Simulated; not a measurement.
## FeCu2GeS4 (Briartite): which magnetic order is lowest

Aim: find out whether FeCu2GeS4 (Briartite) carries moments, and which collinear order costs least.

Program: an electronic-structure code. Level of theory: PBEsol with U = 3.6 eV on Cu d and U = 2.7 eV on Fe d; plane-wave spin-polarised DFT, collinear, default PAW files, self-consistent single point. Results are calculated unless marked as measured.

**1. The structure**

It takes space group I-42m (No. 121, tetragonal). Conventional cell: a = 5.325 Å, b = 5.325 Å, c = 10.510 Å, α = 90.00°, β = 90.00°, γ = 90.00°. Nearest to Fe lie 4 S at 2.35 Å. Nearest to Cu lie 4 S at 2.30 Å. Nearest to Ge lie 4 S at 2.24 Å. S has 1 Ge at 2.24 Å and 2 Cu at 2.30 Å and 1 Fe at 2.35 Å nearest. Farther neighbours and most contacts between anions are not listed.

**2. Run 1 (ferro +++)**

The first start has every moment pointing the same way.

The input, input.yaml:

```yaml
crystal:
  lattice:
    - [-2.6625, 2.6625, 5.255]
    - [2.6625, -2.6625, 5.255]
    - [2.6625, 2.6625, -5.255]
  atoms:
    - { symbol: Fe, position: [0.0, 0.0, 0.0], spin: 4.0 }
    - { symbol: Cu, position: [0.75, 0.25, 0.5], spin: 1.0 }
    - { symbol: Cu, position: [0.25, 0.75, 0.5], spin: 1.0 }
    - { symbol: Ge, position: [0.5, 0.5, 0.0] }
    - { symbol: S, position: [0.1345, 0.1345, 0.518] }
    - { symbol: S, position: [0.8655, 0.3835, 0.0] }
    - { symbol: S, position: [0.6165, 0.6165, 0.482] }
    - { symbol: S, position: [0.3835, 0.8655, 0.0] }
magnetization:
  spin_polarized: true
kpoints:
  mp_grid: { grid: [8, 8, 8] }
hamiltonian:
  xc: pbesol
  hubbard:
    sites:
      - { species: Cu, l: d, u_eff: 3.6 }
      - { species: Fe, l: d, u_eff: 2.7 }
    projectors: ortho-atomic
scf:
  occupations: { method: fermi_dirac, width: 0.1 }
checkpoint:
  write: ground.run
  compress: false
  write_wavefunctions: false
  write_every: 100000
```

Command:

```bash
dft run input.yaml --threads 4 --pin off --max-ram 8192MiB --backend cpu --events-out ev --progress --plain --runs-dir out
```

Numbers of over 12 decimals in the logs are rounded to 6 here.

Log:

```text
Engine: dft, x86_64-unknown-linux-gnu
Pseudopotentials: kind: paw
Pseudopotential: Fe, paw, valence charge 16, recommended cutoff 420 eV (normal), Fe.paw
Pseudopotential: Cu, paw, valence charge 19, recommended cutoff 420 eV (normal), Cu.paw
Pseudopotential: Ge, paw, valence charge 14, recommended cutoff 420 eV (normal), Ge.paw
Pseudopotential: S, paw, valence charge 6, recommended cutoff 420 eV (normal), S.paw
Functional definition: PBEsol
  exchange = pbesol_x
  correlation = pbesol_c
Crystal: 8 atoms, lattice volume = 149.009 Å³
Basis set: ecut = 420 eV, 2897 PW (Γ)
Bands: 59, of which v1, the nominal top of the filled ones, is band 46 counted from 1 (45 counted from 0)
Symmetry: 8 space group operations
Space group: I-42m (ITA 121), of the structure as read, at distance tolerance 5.3e-5 Å
Magnetic group: BNS 121.327 (UNI 987), of the structure as read, at distance tolerance 5.3e-5 Å
k-points: 59 of 512 (time reversal used)
Non-local potential: Fe, projectors of the file, l = 0: 3, l = 1: 2, l = 2: 3, l = 3: 1
Non-local potential: Cu, projectors of the file, l = 0: 3, l = 1: 2, l = 2: 3, l = 3: 1
Non-local potential: Ge, projectors of the file, l = 0: 2, l = 1: 2, l = 2: 3, l = 3: 1
Non-local potential: S, projectors of the file, l = 0: 2, l = 1: 2, l = 2: 2
PAW form: soft (Blöchl's): semilocal exchange-correlation on the pseudo side does not see the compensation charge
PAW frozen core: Fe, regenerated for the run's functional, and the local potential with it (the file was generated under x = pbe(κ = 0.804, μ = 0.219515), c = pbe(β = 0.066725))
PAW frozen core: Cu, regenerated for the run's functional, and the local potential with it (the file was generated under x = pbe(κ = 0.804, μ = 0.219515), c = pbe(β = 0.066725))
PAW frozen core: Ge, regenerated for the run's functional, and the local potential with it (the file was generated under x = pbe(κ = 0.804, μ = 0.219515), c = pbe(β = 0.066725))
PAW frozen core: S, regenerated for the run's functional, and the local potential with it (the file was generated under x = pbe(κ = 0.804, μ = 0.219515), c = pbe(β = 0.066725))
PAW one-centre angular grid: Fe, 590 points (default); XC on 64 Gauss nodes
PAW one-centre angular grid: Cu, 590 points (default); XC on 64 Gauss nodes
PAW one-centre angular grid: Ge, 590 points (default); XC on 64 Gauss nodes
PAW one-centre angular grid: S, 110 points (default); XC on 64 Gauss nodes
Initial density: superposition of atomic densities (chi_scale 0.1, normalization cell, long waves kept (reshape's long-wave potential 0.03 eV rms))
Starting moments: Σ|m| = 6 μB on 3 of 8 sites
Initial wavefunctions: pseudopotential atomic-orbital guess
Functional: x = pbesol(κ = 0.804, μ = 0.123457), c = pbesol(β = 0.046)
SCF iter   1: F=—  HF=-25432.550476 eV  |F-HF|=—  |Δ(HF+E_count)|=         —  Δρ=3.02e-1 (↑1.13e-1 ↓3.02e-1)  dr2=2.53e2  dr2_m=1.89e1  M=3.844 μB ∫|m|=4.060 μB  β_m=0.30  ethr=3.10e-3  ⟨swp⟩=6.6  Hψ=26726  notcnv=0
preconditioner: auto → Kerker (q_TF=auto, 2.518 Å⁻¹)  [metal: Δε(μ)=0.001 eV  Ē_g=11.832 eV  σ=0.100 eV  W_gap=0.00  n_scr=36 (ndim 8)  ℏωp=25.1 eV  f_vac=0.000  D(μ)=6.37/eV (n_scr^D=60)]
spin=Collinear: Kerker preconditioning applied to the charge; magnetization (m = ρ↑ − ρ↓) channel mixes plain (no charge-response kernel on spin).
SCF iter   2: F=—  HF=-25431.373463 eV  |F-HF|=—  |Δ(HF+E_count)|=    1.18e0  Δρ=1.79e-1 (↑8.20e-2 ↓1.79e-1)  dr2=6.25e1  dr2_m=6.53e0  M=4.181 μB ∫|m|=4.630 μB  β_m=0.30  ethr=3.10e-3  ⟨swp⟩=4.0  Hψ=19651  notcnv=0  defer=340
SCF iter   3: F=—  HF=-25420.314332 eV  |F-HF|=—  |Δ(HF+E_count)|=    1.11e1  Δρ=8.48e-2 (↑2.47e-2 ↓8.48e-2)  dr2=6.22e0  dr2_m=3.06e0  M=4.001 μB ∫|m|=4.180 μB  β_m=0.30  ethr=3.10e-3  ⟨swp⟩=3.9  Hψ=16450  notcnv=0  defer=225
SCF iter   4: F=—  HF=-25419.711847 eV  |F-HF|=—  |Δ(HF+E_count)|=   6.02e-1  Δρ=3.41e-2 (↑3.41e-2 ↓2.75e-2)  dr2=1.21e0  dr2_m=1.07e0  M=3.997 μB ∫|m|=4.057 μB  β_m=0.30  ethr=3.10e-3  ⟨swp⟩=2.4  Hψ=14607  notcnv=0  defer=300
SCF iter   5: F=—  HF=-25419.929376 eV  |F-HF|=—  |Δ(HF+E_count)|=   2.18e-1  Δρ=2.66e-2 (↑2.66e-2 ↓2.24e-2)  dr2=3.05e-1  dr2_m=7.58e-1  M=3.994 μB ∫|m|=4.041 μB  β_m=0.30  ethr=1.32e-3  ⟨swp⟩=2.8  Hψ=12986  notcnv=0  defer=394
SCF iter   6: F=—  HF=-25420.124548 eV  |F-HF|=—  |Δ(HF+E_count)|=   1.95e-1  Δρ=2.89e-2 (↑1.33e-2 ↓2.89e-2)  dr2=3.87e-1  dr2_m=5.99e-1  M=4.000 μB ∫|m|=4.061 μB  β_m=0.30  ethr=3.31e-4  ⟨swp⟩=2.2  Hψ=11896  notcnv=0  defer=394
SCF iter   7: F=—  HF=-25420.212138 eV  |F-HF|=—  |Δ(HF+E_count)|=   8.76e-2  Δρ=1.59e-2 (↑1.49e-2 ↓1.59e-2)  dr2=6.53e-2  dr2_m=3.11e-1  M=3.999 μB ∫|m|=4.050 μB  β_m=0.30  ethr=3.31e-4  ⟨swp⟩=2.1  Hψ=9790  notcnv=0  defer=391
SCF iter   8: F=—  HF=-25420.295713 eV  |F-HF|=—  |Δ(HF+E_count)|=   8.36e-2  Δρ=1.11e-2 (↑1.11e-2 ↓1.08e-2)  dr2=7.94e-3  dr2_m=1.62e-1  M=3.997 μB ∫|m|=4.037 μB  β_m=0.30  ethr=7.10e-5  ⟨swp⟩=2.4  Hψ=10113  notcnv=0  defer=391
Mixer restart at iter 8: flushing history
spin-set hold released at iteration 8 (site moments contracting): the magnetisation degrees of freedom join the quasi-Newton model from the next iteration; the mixer history was flushed
SCF iter   9: F=—  HF=-25420.344734 eV  |F-HF|=—  |Δ(HF+E_count)|=   4.90e-2  Δρ=8.54e-3 (↑8.54e-3 ↓7.83e-3)  dr2=5.67e-3  dr2_m=9.00e-2  M=3.997 μB ∫|m|=4.032 μB  β_m=0.65  ethr=8.63e-6  ⟨swp⟩=2.0  Hψ=10518  notcnv=0  defer=391
SCF iter  10: F=—  HF=-25420.409002 eV  |F-HF|=—  |Δ(HF+E_count)|=   6.43e-2  Δρ=2.25e-3 (↑1.46e-3 ↓2.25e-3)  dr2=2.10e-2  dr2_m=2.98e-4  M=3.998 μB ∫|m|=4.029 μB  β_m=0.50  ethr=6.17e-6  ⟨swp⟩=2.0  Hψ=12826  notcnv=0  defer=391
SCF iter  11: F=—  HF=-25420.405624 eV  |F-HF|=—  |Δ(HF+E_count)|=   3.38e-3  Δρ=4.00e-4 (↑4.00e-4 ↓3.77e-4)  dr2=1.68e-3  dr2_m=2.60e-5  M=3.997 μB ∫|m|=4.027 μB  β_m=0.75  ethr=6.17e-6  ⟨swp⟩=2.0  Hψ=12459  notcnv=0  defer=391
SCF iter  12: F=—  HF=-25420.405709 eV  |F-HF|=—  |Δ(HF+E_count)|=   8.44e-5  Δρ=4.75e-4 (↑3.85e-4 ↓4.75e-4)  dr2=1.00e-3  dr2_m=1.16e-5  M=3.997 μB ∫|m|=4.026 μB  β_m=0.69  ethr=1.83e-6  ⟨swp⟩=2.0  Hψ=8982  notcnv=0  defer=391
SCF iter  13: F=—  HF=-25420.405592 eV  |F-HF|=—  |Δ(HF+E_count)|=   1.16e-4  Δρ=2.57e-4 (↑2.57e-4 ↓1.81e-4)  dr2=2.65e-4  dr2_m=7.59e-6  M=3.997 μB ∫|m|=4.026 μB  β_m=0.66  ethr=1.09e-6  ⟨swp⟩=2.0  Hψ=10138  notcnv=0  defer=391
SCF iter  14: F=—  HF=-25420.405565 eV  |F-HF|=—  |Δ(HF+E_count)|=   2.74e-5  Δρ=1.26e-4 (↑4.92e-5 ↓1.26e-4)  dr2=4.53e-5  dr2_m=4.25e-6  M=3.997 μB ∫|m|=4.026 μB  β_m=0.83  ethr=2.88e-7  ⟨swp⟩=2.0  Hψ=9213  notcnv=0  defer=391
SCF iter  15: F=—  HF=-25420.405572 eV  |F-HF|=—  |Δ(HF+E_count)|=   6.78e-6  Δρ=3.74e-5 (↑3.74e-5 ↓3.70e-5)  dr2=7.59e-6  dr2_m=3.62e-8  M=3.997 μB ∫|m|=4.026 μB  β_m=0.84  ethr=4.92e-8  ⟨swp⟩=2.0  Hψ=10448  notcnv=0  defer=391
SCF iter  16: F=—  HF=-25420.405572 eV  |F-HF|=—  |Δ(HF+E_count)|=   4.91e-7  Δρ=1.81e-5 (↑1.56e-5 ↓1.81e-5)  dr2=1.74e-6  dr2_m=1.15e-8  M=3.997 μB ∫|m|=4.026 μB  β_m=0.77  ethr=8.25e-9  ⟨swp⟩=2.3  Hψ=9952  notcnv=0  defer=391
SCF iter  17: F=—  HF=-25420.405572 eV  |F-HF|=—  |Δ(HF+E_count)|=   2.34e-7  Δρ=7.28e-6 (↑7.28e-6 ↓6.94e-6)  dr2=4.38e-7  dr2_m=3.81e-9  M=3.997 μB ∫|m|=4.026 μB  β_m=0.89  ethr=1.89e-9  ⟨swp⟩=2.0  Hψ=10570  notcnv=0  defer=391
SCF iter  18: F=—  HF=-25420.405572 eV  |F-HF|=—  |Δ(HF+E_count)|=   6.56e-8  Δρ=3.12e-6 (↑3.12e-6 ↓2.61e-6)  dr2=1.01e-7  dr2_m=5.71e-10  M=3.997 μB ∫|m|=4.026 μB  β_m=0.94  ethr=4.76e-10  ⟨swp⟩=2.3  Hψ=9974  notcnv=0  defer=391
SCF iter  19: F=-25420.405572 eV  HF=-25420.405572 eV  |F-HF|=6.39e-9  |Δ(HF+E_count)|=   1.29e-9  Δρ=1.23e-6 (↑1.05e-6 ↓1.23e-6)  dr2=1.17e-8  dr2_m=2.77e-11  M=3.997 μB ∫|m|=4.026 μB  ethr=1.09e-10  ⟨swp⟩=2.0  Hψ=12153  notcnv=0
SCF 1 converged in 19 iterations: F = -25420.405572 eV  dr2 = 1.17e-8
  greatest PAW one-centre occupation: 1.004 electrons in one spin orbital (limit 2), on the Fe atom at site 0 (counted from 0), in its partial waves of l = 1
SCF converged after 19 iterations
Magnetization: 3.9970 μB (47.9985 up, 44.0015 down)
Absolute magnetization: 4.0261 μB (∫|ρ↑−ρ↓|, with the PAW one-centre terms)
Spin contamination: 0.0256 ħ² per cell (⟨S²⟩ above its minimum at these occupations)
Per-site moments (μB) at R_I (Å): [(3.278300, 0.968840), (0.042592, 0.948644), (0.042592, 0.948644), (0.00679817, 0.922932), (0.044803, 0.922932), (0.044803, 0.922932), (0.044803, 0.922932), (0.044803, 0.922932)]
Free energy (F): -25420.405572 eV
Harris-Foulkes:  -25420.405572 eV  (|F-HF|=6.39e-9)
Internal energy: -25420.403572 eV  (E = F + TS)
E sigma→0 (E₀):  -25420.404572 eV
Entropy (-TS):   -0.002000 eV (-0.250 meV/atom)
Fermi energy:    8.480964 eV
--- Per-component energies (eV) ---
  E_band       = -1547.840013
  E_kinetic    = 1483.758811
  E_local      = -17315.259305  (includes V_loc(G=0)·N_el)
  E_nonlocal   = 1570.378770
  E_hartree    = 7557.454962
  E_xc         = -748.779627
  E_vxc        = -788.852186  (∫ρ·V_xc dr)
  E_hubbard    = 1.361566  (on-site DFT+U / exact-exchange correction)
  E_vhub       = -41.448973  (the Hubbard potential's part of the band-sum identity)
  E_paw        = -8927.513423  (= ΣΔE_a)
  E_vpaw       = -1571.335653  (= ΣTr[D̂ρ^β])
  E_aug_tail   = 0.001526  (compensation charges beyond the density's cutoff)
  E_ewald      = -9043.564192
  E_core_change = 1.757339  (= ΣΔE_core)
  E_smearing   = -0.002000  (= −TS)
  E_closure    = -0.000000  (closes the sum)
  Σ components = -25420.405572   (vs F -25420.405572, Δ=0.00e0)
Occupation matrices written to <dir>
```

Elapsed: 33 s, on 4 threads of Intel Xeon at 2.60GHz (Ice Lake), shared host; peak memory 1.2 GiB.

Reading the cycles: dr2 is the Hartree energy of the density residual (eV), the measure of convergence; HF is the Harris–Foulkes estimate of the energy, which meets the free energy F at convergence.

Site moment by atom:

| atom | site moment (μB) |
| --- | --- |
| Fe1 | 3.28 |
| Cu2 | 0.04 |
| Cu3 | 0.04 |
| Ge4 | 0.01 |
| S5 | 0.04 |
| S6 | 0.04 |
| S7 | 0.04 |
| S8 | 0.04 |

The run ends ferromagnetic, with moments up to 3.28 μB; some typed moments fell under 0.15 μB.

**3. Run 2 (ferri +−−)**

Now an order with opposed moments, at the same cutoff and smearing.

The shells start from the occupation matrices of the lowest run so far, in the hope that the orders share one orbital state.

The input, input.yaml:

```yaml
crystal:
  lattice:
    - [-2.6625, 2.6625, 5.255]
    - [2.6625, -2.6625, 5.255]
    - [2.6625, 2.6625, -5.255]
  atoms:
    - { symbol: Fe, position: [0.0, 0.0, 0.0], spin: 4.0 }
    - { symbol: Cu, position: [0.75, 0.25, 0.5], spin: -1.0 }
    - { symbol: Cu, position: [0.25, 0.75, 0.5], spin: -1.0 }
    - { symbol: Ge, position: [0.5, 0.5, 0.0] }
    - { symbol: S, position: [0.1345, 0.1345, 0.518] }
    - { symbol: S, position: [0.8655, 0.3835, 0.0] }
    - { symbol: S, position: [0.6165, 0.6165, 0.482] }
    - { symbol: S, position: [0.3835, 0.8655, 0.0] }
magnetization:
  spin_polarized: true
kpoints:
  mp_grid: { grid: [8, 8, 8] }
hamiltonian:
  xc: pbesol
  hubbard:
    occupation_matrices:
      a0_more:
        matrix:
          - [0.9835, 0.0, 0.0, 0.0, 0.0]
          - [0.0, 0.9878, 0.0, 0.0, 0.0]
          - [0.0, 0.0, 0.9878, 0.0, 0.0]
          - [0.0, 0.0, 0.0, 0.996, 0.0]
          - [0.0, 0.0, 0.0, 0.0, 0.9906]
      a0_less:
        matrix:
          - [0.9454, 0.0, 0.0, 0.0, 0.0]
          - [0.0, 0.1286, 0.0, 0.0, 0.0]
          - [0.0, 0.0, 0.1286, 0.0, 0.0]
          - [0.0, 0.0, 0.0, 0.0918, 0.0]
          - [0.0, 0.0, 0.0, 0.0, 0.2363]
      a1_more:
        matrix:
          - [0.9914, 0.0, 0.0, 0.0, 0.0]
          - [0.0, 0.9854, 0.0, 0.0, 0.0]
          - [0.0, 0.0, 0.9854, 0.0, 0.0]
          - [0.0, 0.0, 0.0, 0.9883, 0.0041]
          - [0.0, 0.0, 0.0, 0.0041, 0.9828]
      a1_less:
        matrix:
          - [0.9896, 0.0, 0.0, 0.0, 0.0]
          - [0.0, 0.9783, 0.0, 0.0, 0.0]
          - [0.0, 0.0, 0.9783, 0.0, 0.0]
          - [0.0, 0.0, 0.0, 0.9858, 0.0002]
          - [0.0, 0.0, 0.0, 0.0002, 0.9761]
      a2_more:
        matrix:
          - [0.9914, 0.0, 0.0, 0.0, 0.0]
          - [0.0, 0.9854, 0.0, 0.0, 0.0]
          - [0.0, 0.0, 0.9854, 0.0, 0.0]
          - [0.0, 0.0, 0.0, 0.9883, -0.0041]
          - [0.0, 0.0, 0.0, -0.0041, 0.9828]
      a2_less:
        matrix:
          - [0.9896, 0.0, 0.0, 0.0, 0.0]
          - [0.0, 0.9783, 0.0, 0.0, 0.0]
          - [0.0, 0.0, 0.9783, 0.0, 0.0]
          - [0.0, 0.0, 0.0, 0.9858, -0.0002]
          - [0.0, 0.0, 0.0, -0.0002, 0.9761]
    sites:
      - { site: 0, l: d, u_eff: 2.7, starting_ns: [{ spin: up, occupation_matrix: a0_more }, { spin: down, occupation_matrix: a0_less }] }
      - { site: 1, l: d, u_eff: 3.6, starting_ns: [{ spin: up, occupation_matrix: a1_less }, { spin: down, occupation_matrix: a1_more }] }
      - { site: 2, l: d, u_eff: 3.6, starting_ns: [{ spin: up, occupation_matrix: a2_less }, { spin: down, occupation_matrix: a2_more }] }
    projectors: ortho-atomic
scf:
  occupations: { method: fermi_dirac, width: 0.1 }
  lower_state_search: "off"
checkpoint:
  write: ground.run
  compress: false
  write_wavefunctions: false
  write_every: 100000
```

Log:

```text
[...]
Crystal: 8 atoms, lattice volume = 149.009 Å³
Basis set: ecut = 420 eV, 2897 PW (Γ)
Bands: 59, of which v1, the nominal top of the filled ones, is band 46 counted from 1 (45 counted from 0)
Symmetry: 8 space group operations
[...]
k-points: 59 of 512 (time reversal used)
[...]
Starting moments: Σ|m| = 6 μB on 3 of 8 sites
[...]
SCF iter   1: F=—  HF=-25431.991121 eV  |F-HF|=—  |Δ(HF+E_count)|=         —  Δρ=2.72e-1 (↑1.64e-1 ↓2.72e-1)  dr2=2.50e2  dr2_m=1.76e1  M=-2.488 μB ∫|m|=3.191 μB  β_m=0.30  ethr=3.10e-3  ⟨swp⟩=5.6  Hψ=25511  notcnv=0  defer=163
[...]
SCF iter  18: F=-25420.405572 eV  HF=-25420.405572 eV  |F-HF|=1.69e-8  |Δ(HF+E_count)|=   2.60e-8  Δρ=2.85e-6 (↑1.83e-6 ↓2.85e-6)  dr2=3.26e-8  dr2_m=2.38e-9  M=3.997 μB ∫|m|=4.026 μB  ethr=1.09e-10  ⟨swp⟩=9.5  Hψ=20423  notcnv=0
SCF 1 converged in 18 iterations: F = -25420.405572 eV  dr2 = 3.26e-8
[...]
SCF converged after 18 iterations
Magnetization: 3.9970 μB (47.9985 up, 44.0015 down)
Absolute magnetization: 4.0261 μB (∫|ρ↑−ρ↓|, with the PAW one-centre terms)
[...]
Per-site moments (μB) at R_I (Å): [(3.278291, 0.968840), (0.042592, 0.948644), (0.042592, 0.948644), (0.00679761, 0.922932), (0.044804, 0.922932), (0.044804, 0.922932), (0.044804, 0.922932), (0.044804, 0.922932)]
Free energy (F): -25420.405572 eV
[...]
Internal energy: -25420.403572 eV  (E = F + TS)
E sigma→0 (E₀):  -25420.404572 eV
Entropy (-TS):   -0.002000 eV (-0.250 meV/atom)
Fermi energy:    8.480971 eV
[...]
--- Specified on-site occupations, and those of the state reported ---
  electrons in the specified blocks: 26.1592 specified, 26.1591 found
  site 1 (l=d) ↓: largest change of an orbital's occupation 0.0091; electrons 4.9333 specified, 4.9080 found; spectral distance 0.0121
[...]
site 1 (l=d) ↑: largest change of an orbital's occupation 0.0091; electrons 4.9081 specified, 4.9333 found; spectral distance 0.0121
[...]
Occupation matrices written to <dir>
```

It took 34 s on 4 threads; peak memory 1.2 GiB.

Site moment by atom:

| atom | site moment (μB) |
| --- | --- |
| Fe1 | 3.28 |
| Cu2 | 0.04 |
| Cu3 | 0.04 |
| Ge4 | 0.01 |
| S5 | 0.04 |
| S6 | 0.04 |
| S7 | 0.04 |
| S8 | 0.04 |

The run ends ferromagnetic, with moments up to 3.28 μB; some typed moments fell under 0.15 μB.

(Part 1 of 3 ends here.)

[Logs and program files are shortened in this print: banners, set-up blocks, solver, clock and traceback lines can be left out without a mark of their own.]

[Logs are printed without paths, hosts, clocks, repeated set-up lines and the standing remarks that a program may print on its own settings, such as how far it seeks lower states.]

[Hosts, paths, dates, database ids (printed as entryN), source tags and the programs' standing remarks are cut or masked in the printed files.]

[Where a cell is said to come from a database of computed structures, the database is the Materials Project.]
